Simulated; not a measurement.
**KMgH3 (Pm-3m): band gap by G0W0 on PBE**

How far does one-shot GW move the PBE gap of KMgH3 (Pm-3m)?

Method: PBE, then G0W0 on it, plane waves, PAW.

### Step 1. Starting point

The structure is cubic, space group Pm-3m (No. 221). Conventional cell: a = 4.025 Å, b = 4.025 Å, c = 4.025 Å, α = 90.00°, β = 90.00°, γ = 90.00°. Nearest to K lie 12 H at 2.85 Å. Nearest to Mg lie 6 H at 2.01 Å. H has 2 Mg at 2.01 Å and 8 H at 2.85 Å and 4 K at 2.85 Å nearest. Farther neighbours are not listed.

The cell and positions come from the Crystallography Open Database and are kept as given unless a step says otherwise. The default PAW set here is soft_2. Its files were made with PBE.

### Step 2. The PBE band structure

Levels along a band path and on the mesh show where this functional puts the band edges.

This step: DFT, PBE, plane waves, PAW.

input.yaml reads:

```yaml
crystal:
  lattice:
    - [4.025, 0.0, 0.0]
    - [0.0, 4.025, 0.0]
    - [0.0, 0.0, 4.025]
  atoms:
    - { symbol: K, position: [0.0, 0.0, 0.0] }
    - { symbol: Mg, position: [0.5, 0.5, 0.5] }
    - { symbol: H, position: [0.0, 0.5, 0.5] }
    - { symbol: H, position: [0.5, 0.0, 0.5] }
    - { symbol: H, position: [0.5, 0.5, 0.0] }
kpoints:
  mp_grid: { grid: [6, 6, 6] }
  band_path:
    path:
      - [[0.0, 0.0, 0.0], [0.0, 0.5, 0.0], [0.5, 0.5, 0.0], [0.0, 0.0, 0.0], [0.5, 0.5, 0.5], [0.0, 0.5, 0.0]]
      - [[0.5, 0.5, 0.5], [0.5, 0.5, 0.0]]
    npoints: 10
hamiltonian:
  xc: pbe
scf:
  occupations: { method: fermi_dirac, width: 0.02 }
  n_extra_bands: 5
output:
  eigenvalues: true
  forces: true
  stress: true
  write_density: true
  write_potential: true
  elf: true
  volumetric_format: npy
```

Command:

```bash
dft run input.yaml --threads 3 --pin off --max-ram 64512MiB --backend cuda --events-out ev --progress --plain --runs-dir out --devices 1 --max-vram 24GiB  # rebuilt from the run's record
```

Numbers of over 12 decimals in the logs are rounded to 6 here.

The log of the run:

```text
scf.n_extra_bands = 5 over 11 filled bands (N_el = 22.0): the run solves 16 bands
GPUs: using 1 of 1 available (devices: 1).
Engine: dft, x86_64-unknown-linux-gnu
Pseudopotentials: kind: paw
Pseudopotential: K, paw, valence charge 9, recommended cutoff 420 eV (normal), K.paw
Pseudopotential: Mg, paw, valence charge 10, recommended cutoff 420 eV (normal), Mg.paw
Pseudopotential: H, paw, valence charge 1, recommended cutoff 420 eV (normal), H.paw
Functional definition: PBE
  parameter kappa = 0.804
  parameter beta = 0.066725
  exchange = pbe_x(kappa = kappa, mu = beta*pi^2/3)
  correlation = pbe_c(beta = beta)
device memory: the entry about to start is reckoned to put 0.8 GiB on a device that reports 74.3 GiB free (of which the cap on the GPU budget leaves the run 24.0 GiB)
GPU FFT provider: cuFFT
GPU libraries: cuBLAS 13.8.2, cuFFT 12.4.0, cuSOLVER 12.3.4
Crystal: 5 atoms, lattice volume = 65.208 Å³
Basis set: ecut = 420 eV, 1309 PW (Γ), exchange–correlation on 54×54×54 points (8 copies of the dense FFT grid, shifted against one another)
Bands: 16, of which v1, the nominal top of the filled ones, is band 11 counted from 1 (10 counted from 0)
Symmetry: 48 space group operations
Space group: Pm-3m (ITA 221), of the structure as read, at distance tolerance 4.0e-5 Å
k-points: 20 of 216
Non-local potential: K, projectors of the file, l = 0: 3, l = 1: 2, l = 2: 2
Non-local potential: Mg, projectors of the file, l = 0: 3, l = 1: 2, l = 2: 1
Non-local potential: H, projectors of the file, l = 0: 2, l = 1: 1
PAW form: soft (Blöchl's): semilocal exchange-correlation on the pseudo side does not see the compensation charge
PAW one-centre angular grid: K, 110 points (default); XC on 64 Gauss nodes
PAW one-centre angular grid: Mg, 110 points (default); XC on 64 Gauss nodes
PAW one-centre angular grid: H, 110 points (default); XC on 64 Gauss nodes
Initial density: superposition of atomic densities (neutral atoms: chi_scale 0, normalization atom), corrected by the library's trained network
Initial wavefunctions: pseudopotential atomic-orbital guess
GPU buffer pool allocated for 19683 grid points (all kernels)
GPU transforms: local potential and band sums: pruned to the plane-wave sphere, on 27×27×27
Functional: x = pbe(κ = 0.804, μ = 0.219515), c = pbe(β = 0.066725)
SCF iter   1: F=—  HF=-3510.504665 eV  |F-HF|=—  |Δ(HF+E_count)|=         —  Δρ=3.92e-4  dr2=3.99e-5  ethr=1.77e-3  ⟨swp⟩=5.9  Hψ=1775  notcnv=0
preconditioner: auto → Resta (q_TF=auto, 2.276 Å⁻¹)  ε∞=2.4  [insulator: Δε(μ)=2.445 eV  Ē_g=13.706 eV  σ=0.020 eV  W_gap=1.00  n_scr=18 (ndim 8)  ℏωp=15.9 eV  f_vac=0.000  D(μ)=0.00/eV (n_scr^D=0)  ε∞_Penn≈2.4]
SCF iter   2: F=—  HF=-3510.503605 eV  |F-HF|=—  |Δ(HF+E_count)|=   1.06e-3  Δρ=2.29e-4  dr2=2.32e-5  ethr=1.81e-7  ⟨swp⟩=3.0  Hψ=872  notcnv=0  defer=12
SCF iter   3: F=—  HF=-3510.503631 eV  |F-HF|=—  |Δ(HF+E_count)|=   2.58e-5  Δρ=1.25e-4  dr2=7.35e-6  ethr=1.06e-7  ⟨swp⟩=2.1  Hψ=515  notcnv=0  defer=13
SCF iter   4: F=—  HF=-3510.503652 eV  |F-HF|=—  |Δ(HF+E_count)|=   2.08e-5  Δρ=3.79e-5  dr2=5.11e-7  ethr=3.34e-8  ⟨swp⟩=2.0  Hψ=520  notcnv=0  defer=13
iter 5 did not close the SCF: its close was put off for the readings that it lacked (scf_convergence_deferred on its scf_iter line)
SCF iter   5: F=-3510.503652 eV  HF=-3510.503652 eV  |F-HF|=1.44e-9  |Δ(HF+E_count)|=   2.45e-7  Δρ=4.16e-6  dr2=6.78e-9  ethr=2.32e-9  ⟨swp⟩=2.0  Hψ=493  notcnv=0  defer=13
SCF iter   6: F=-3510.503652 eV  HF=-3510.503652 eV  |F-HF|=2.64e-11  |Δ(HF+E_count)|=  4.79e-10  Δρ=3.06e-7  dr2=3.81e-11  ethr=3.08e-11  ⟨swp⟩=7.9  Hψ=2170  notcnv=0
SCF 1 converged in 6 iterations: F = -3510.503652 eV  dr2 = 3.81e-11
  greatest PAW one-centre occupation: 1.000 electrons in one spin orbital (limit 2), on the Mg atom at site 1 (counted from 0), in its partial waves of l = 0
device memory: the entry about to start is reckoned to put 1.0 GiB on a device that reports 74.3 GiB free (of which the cap on the GPU budget leaves the run 24.0 GiB)
NSCF: frozen V_eff on 62 k-points, pencils in batches of 32, up to order 72
SCF converged after 6 iterations
Free energy (F): -3510.503652 eV
Harris-Foulkes:  -3510.503652 eV  (|F-HF|=2.64e-11)
Internal energy: -3510.503652 eV  (E = F + TS)
E sigma→0 (E₀):  -3510.503652 eV
Fermi energy:    4.274691 eV
--- Per-component energies (eV) ---
  E_band       = -473.153647
  E_kinetic    = 371.494035
  E_local      = -2263.135131  (includes V_loc(G=0)·N_el)
  E_nonlocal   = 111.941902
  E_hartree    = 801.759259
  E_xc         = -192.022514
  E_vxc        = -238.310038  (∫ρ·V_xc dr)
  E_paw        = -1075.661459  (= ΣΔE_a)
  E_vpaw       = -58.659613  (= ΣTr[D̂ρ^β])
  E_aug_tail   = -0.003364  (compensation charges beyond the density's cutoff)
  E_ewald      = -1264.876380
  E_smearing   = -0.000000  (= −TS)
  E_closure    = -0.000000  (closes the sum)
  Σ components = -3510.503652   (vs F -3510.503652, Δ=0.00e0)
--- Forces (eV/Å), atoms counted from 1 ---
  atom   1  K      0.00000000    -0.00000000     0.00000000
  atom   2  Mg     0.00000000    -0.00000000     0.00000000
  atom   3  H      0.00000000    -0.00000000     0.00000000
  atom   4  H      0.00000000    -0.00000000     0.00000000
  atom   5  H      0.00000000     0.00000000    -0.00000000
  max |Σ_I F_I| component: 2.77e-27 eV/Å
--- Stress (GPa, compression-positive) ---
       -0.035075      -0.000000       0.000000
        0.000000      -0.035075       0.000000
        0.000000       0.000000      -0.035075
  P = ⅓ Tr σ = -0.0351 GPa (-0.351 kbar)
--- Band table (eV; the first three rows and the last of 20) ---
  k-point 0: bands = [... 7 lower, -9.3419, -2.3819, 2.5981, 2.5981, 8.9034, 8.9034, 8.9034, 11.2059, ... 1 higher]
  k-point 1: bands = [... 7 lower, -9.3368, -2.1214, 2.1767, 2.6968, 8.8023, 8.8023, 9.0538, 10.5264, ... 1 higher]
  k-point 2: bands = [... 7 lower, -9.3267, -1.4189, 1.1588, 2.9152, 8.5886, 8.5886, 9.4650, 9.7869, ... 1 higher]
  k-point 19: bands = [... 7 lower, -9.4760, 0.9873, 0.9873, 0.9873, 5.4890, 8.7927, 8.7927, 8.7927, ... 1 higher]
```

Elapsed: 2.2 s, on 1 × NVIDIA H100 80GB HBM3 (shared by 3 runs) with 3 threads of AMD EPYC 7R13 (Zen 3), shared host; peak memory 0.94 GiB; 2.2 s of CPU time.

The column dr2 measures how far the density is from self-consistency, as an energy; F and HF (Harris–Foulkes) agree once it is small.

Numbers from this step:

```
pressure             : -0.03507 GPa
filled bands         : 11
gap                  : 2.451 eV
valence top at       : X
conduction bottom at : R
least direct gap     : 4.502 eV
```

Over mesh and path the gap is 2.451 eV, from k = (0.000, 0.500, 0.000) to k = (0.500, 0.500, 0.500). The least direct gap found is 4.502 eV, at k = (0.500, 0.500, 0.500).

Electronic bands along the path, in eV, zero at the top of the highest nominally filled band:

```tsv
point	band 8	band 9	band 10	band 11	band 12	band 13	band 14	band 15
Γ	-12.38	-5.42	-0.44	-0.44	5.87	5.87	5.87	8.17
halfway	-12.37	-4.85	-1.33	-0.24	5.66	5.66	6.30	6.92
X	-12.36	-3.78	-2.71	0.00	5.44	5.44	5.97	7.59
halfway	-12.35	-3.46	-2.34	-0.85	4.90	5.87	5.92	7.49
M	-12.34	-2.86	-1.90	-1.90	3.71	6.26	6.96	6.96
halfway	-12.36	-4.36	-1.30	-0.88	5.05	5.84	6.02	7.80
Γ	-12.38	-5.42	-0.44	-0.44	5.87	5.87	5.87	8.17
halfway	-12.45	-3.93	-1.28	-1.28	3.84	6.37	6.37	7.49
R	-12.51	-2.05	-2.05	-2.05	2.45	5.75	5.75	5.75
halfway	-12.44	-3.14	-2.16	-1.25	4.30	5.22	5.71	7.14
X	-12.36	-3.78	-2.71	0.00	5.44	5.44	5.97	7.59
jump to R	-12.51	-2.05	-2.05	-2.05	2.45	5.75	5.75	5.75
halfway	-12.43	-2.51	-1.97	-1.97	3.86	4.55	6.21	6.21
M	-12.34	-2.86	-1.90	-1.90	3.71	6.26	6.96	6.96
```

The electronic bands as a text plot (rows in eV, shown from -8.0 to 7.3 only):

```
    7.0 |   + +   ++ ++++++    +     +++            +  ++      ++
    6.4 |   +++     +++++++   + +   +   +++       ++  +      ++
    5.7 |++++++++++++     ++++++++++       ++++++++++++++++++  ++
    5.1 |          +       +++++    +             +++ +++  ++ +
    4.5 |           ++    +          ++             ++       +
    3.8 |             ++++             +++++       +         ++++
    3.2 |                                   +    ++        ++
    2.5 |                                    ++++         +
    1.9 |
    1.3 |
    0.6 |
    0.0 |   ******                                     ***
   -0.7 |***      **         **********              **
   -1.3 |   *       **    *****        ****        **
   -1.9 |    **     *******                **********     *******
   -2.6 |      *****   *                    *    *** ***** ******
   -3.2 |           *** **               ***        **
   -3.8 |      *****      ***           *             ****
   -4.5 |    **              **        *
   -5.1 |****                  ********
   -5.8 |
   -6.4 |
   -7.0 |
   -7.7 |
         Γ      X      M          Γ            R        X|R     M
```

ELF in the ac plane at fractional y = 0.500, with atoms of Mg and H within 0.2 Å of it. It is the smooth field of the valence electrons, not physical close to the nuclei.

Ten even steps from '_' (0.10 × 1e-1) to '@' (9.99 × 1e-1), each cell a mean:
```
____..==@@@@@@@@@@@@%%--____
______::##@@@@@@@@@@++..____
--::....--++******++::....--
%%##==................::++%%
@@@@%%--____::::..__..++@@@@
@@@@@@==__::------....**@@@@
@@@@@@==__----::--::..**@@@@
@@@@@@==__--------::..**@@@@
@@@@%%==__..----::__..++@@@@
@@@@**::____________..--##@@
++==....::========--....::==
..____..**%%@@@@@@%%==..__..
______==@@@@@@@@@@@@##::____
____..++@@@@@@@@@@@@%%--____
```
Columns run along a (4.0 Å), rows up along c (4.0 Å). Atoms in or near the plane, at fractional coordinates: Mg at (0.50, 0.50), H at (0.00, 0.50), H at (0.50, 0.00).

Electrostatic potential energy in the ac plane at fractional y = 0.500, with atoms of Mg and H within 0.2 Å of it. With pseudopotentials it is smooth inside the atoms' cores, unlike the true potential.

Ten even steps from '0' (-57 eV) to '9' (7 eV), each cell a mean:
```
99999965899999
99999998999999
99999999999999
99999888899999
99998754679999
78998510268998
26997300048985
47997400158996
99998743578999
99999877889999
99999999999999
99999999999999
99999976899999
99999942799999
```
Columns run along a (4.0 Å; values clipped at the 3rd and 97th percentile), rows up along c (4.0 Å). Atoms in or near the plane, at fractional coordinates: Mg at (0.50, 0.50), H at (0.00, 0.50), H at (0.50, 0.00).

(Part 1 of 2 ends here.)

[Paths, hosts, dates, memory and timing lines, banners, echoed tables and standing remarks are left out of the program output.]

[Logs are printed without paths, hosts, clocks, repeated set-up lines and the standing remarks that a program may print on its own settings, such as how far it seeks lower states.]

[Runs of the session that timed out or met a known fault of the program may be left out.]

[Cells called generated may have been cut or substituted from an entry of the Crystallography Open Database or the Materials Project.]

[Hosts, paths, dates, database ids (printed as entryN), source tags and the programs' standing remarks are cut or masked in the printed files.]

[Where an RPA ε∞ is given, it is that of the G0W0 mesh and is not shown converged in it. Names of k-points follow the symmetry that the program found, which can be lower than the space group named. Band edges on a path are those of the sampled points; other points can move an edge, and change direct to indirect where valleys lie close.]

[Hybrid gaps are those of their k-mesh and are not shown converged in it.]
